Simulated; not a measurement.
```xyz
5
Lattice="3.971 0.000 0.000 0.000 2.849 2.860 0.000 -2.849 2.860" Properties=species:S:1:pos:R:3 pbc="T T T" subject="KNbO3 (Amm2): band gap by G0W0 on HSE06" method="G0W0 on HSE06, plane waves, PAW (and 1 further level or step)" program="unnamed code" settings_of_one_run="cutoff 420 eV, 4×4×4 k-mesh, default PAW, empty bands 512, screening cutoff 230 eV, screening contour deformation, QP bands (v2, c2)" cost="2 runs, 86 s in all on 1 × NVIDIA H100 80GB HBM3 (shared by 6 runs) with 3 threads of AMD EPYC 7R13 (Zen 3), shared host (the runs of this entry)" notes="In doubt: masses and optical values from hybrid runs of this build are listed as unsure (in some of the runs), which bears on the screening that GW takes from such a start. Geometry: measured cell, ions relaxed with LDA. Limits: no spin-orbit coupling. Two runs of this series at another level, not shown as steps, test spin-orbit coupling. LDA+SOC against LDA: 1.959 − 1.964 = −0.005 eV. Mesh, set of files and cutoff are the same, but the valence top lies at another k point, so this need not be the shift of one pair of states. The spin-orbit run sees mesh and listed points alone, so its gap is an upper bound: the coupling can move an edge off these points, the more so as this crystal has no centre of inversion, and the change over the zone, its sign included where it is small, is not known. The differences hold parts that these runs do not separate: finite bands, cutoffs and mesh, points of the zone that were not corrected, the start of G0W0, spin-orbit coupling missing from it, static nuclei, no electron-hole attraction, and what each experiment reads as the gap. How much each gives is not known from the steps shown." hse06_gap_over_mesh_and_listed_points="3.344 eV, from k = (0.500, 0.500, 0.500) to k = Γ" g0w0_hse06_gap_over_9_of_21_irreducible_mesh_points="3.827 eV, from k = (-0.500, -0.500, -0.500) to k = Γ" gw_settings="4×4×4 mesh, 512 empty bands, screening to 230 eV" known_limits="finite bands, screening cutoff and k mesh; no spin-orbit coupling in G0W0"
K     1.986    0.000    2.922
Nb    0.000    0.000   -0.001
O     1.986    0.000    0.191
O     0.000    1.440    1.613
O     0.000   -1.440    1.613
```

[Paths, hosts, dates, memory and timing lines, banners, echoed tables and standing remarks are left out of the program output.]

[Logs are printed without paths, hosts, clocks, repeated set-up lines and the standing remarks that a program may print on its own settings, such as how far it seeks lower states.]

[Runs of the session that timed out or met a known fault of the program may be left out.]

[Cells called generated may have been cut or substituted from an entry of the Crystallography Open Database or the Materials Project.]

[Hosts, paths, dates, database ids (printed as entryN), source tags and the programs' standing remarks are cut or masked in the printed files.]
